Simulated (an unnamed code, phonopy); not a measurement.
# CaF2 (Fluorite): free energy at 300 K against volume, fitted and tested on a withheld row

System: CaF2 (Fluorite), 1 Ca and 2 F in the cell, space group Fm-3m. From the study “How CaF2 (Fluorite, Fm-3m) expands on warming”.

Method: DFT r2SCAN, scalar-relativistic, plane waves, PAW; PAW set soft_1 (unnamed code).

Computed values, one withheld:

```
volume (Å³/atom)  free energy at 300 K (meV/atom)
          13.418                             5.74
           13.62                             4.31
          13.921                                ?
           14.18                             7.98
          14.443                            13.06
```

**Question.** Choose a law, fit it, and give the withheld free energy at 300 K (volume = 13.921 Å³/atom).

**Law.** Energy against volume follows the Birch–Murnaghan form, which is a polynomial in the Eulerian strain: second order (which fixes B′ at 4), a parabola in t = (V/13.921)^(−2/3) − 1. In symbols, E = c0 + c1 t + c2 t², with free energy at 300 K in meV/atom.

**Fit.** Least squares on 4 rows gives c0 = 4.9852, c1 = -153.824 and c2 = 7404.82.

```
volume (Å³/atom)          t  computed     fit  computed − fit
          13.418   0.024838      5.74   5.733           0.007
           13.62   0.014679      4.31   4.323          -0.013
           14.18  -0.012214      7.98   7.969           0.011
          14.443  -0.024242     13.06  13.066          -0.006
```

The slope vanishes at t = 0.01039, so the minimum lies at V = 13.921 × (1 + t)^(−3/2) = 13.71 Å³/atom. There B = V d²E/dV² = (4/9)(1 + t)² (d²E/dt²) / V = 78.5 GPa.

**Prediction.** At volume = 13.921 Å³/atom, t = 0, so the law predicts 4.985 meV/atom. The computed value is 4.99 meV/atom, within one unit of its last digit of the prediction. The row lies between fitted rows, so this is an interpolation.

Measured cost of this study's runs, whether or not they are used above (unnamed code, r2SCAN, CaF2, 3 atoms), all on 1 × NVIDIA GB200 (shared by up to 2 runs) with 18 threads of Arm Neoverse V2, shared host:

| run | k-mesh | cutoff | q-mesh | runs | wall time |
| --- | --- | --- | --- | --- | --- |
| SCF | 6×6×6 | 500 eV | – | 1 | 1.1 s |
| cell relaxation | 8×8×8 | 500 eV | – | 2 | 2.7 to 3.2 s each |
| DFPT phonons and thermal expansion | 8×8×8 | 580 eV | 4×4×4 | 1 | 6.9 min |

[Logs are printed without paths, hosts, clocks, repeated set-up lines and the standing remarks that a program may print on its own settings, such as how far it seeks lower states.]

[Hosts, paths, dates, database ids (printed as entryN), source tags and the programs' standing remarks are cut or masked in the printed files.]

[A step with changed settings may run another functional than the one named; its input shows which.]
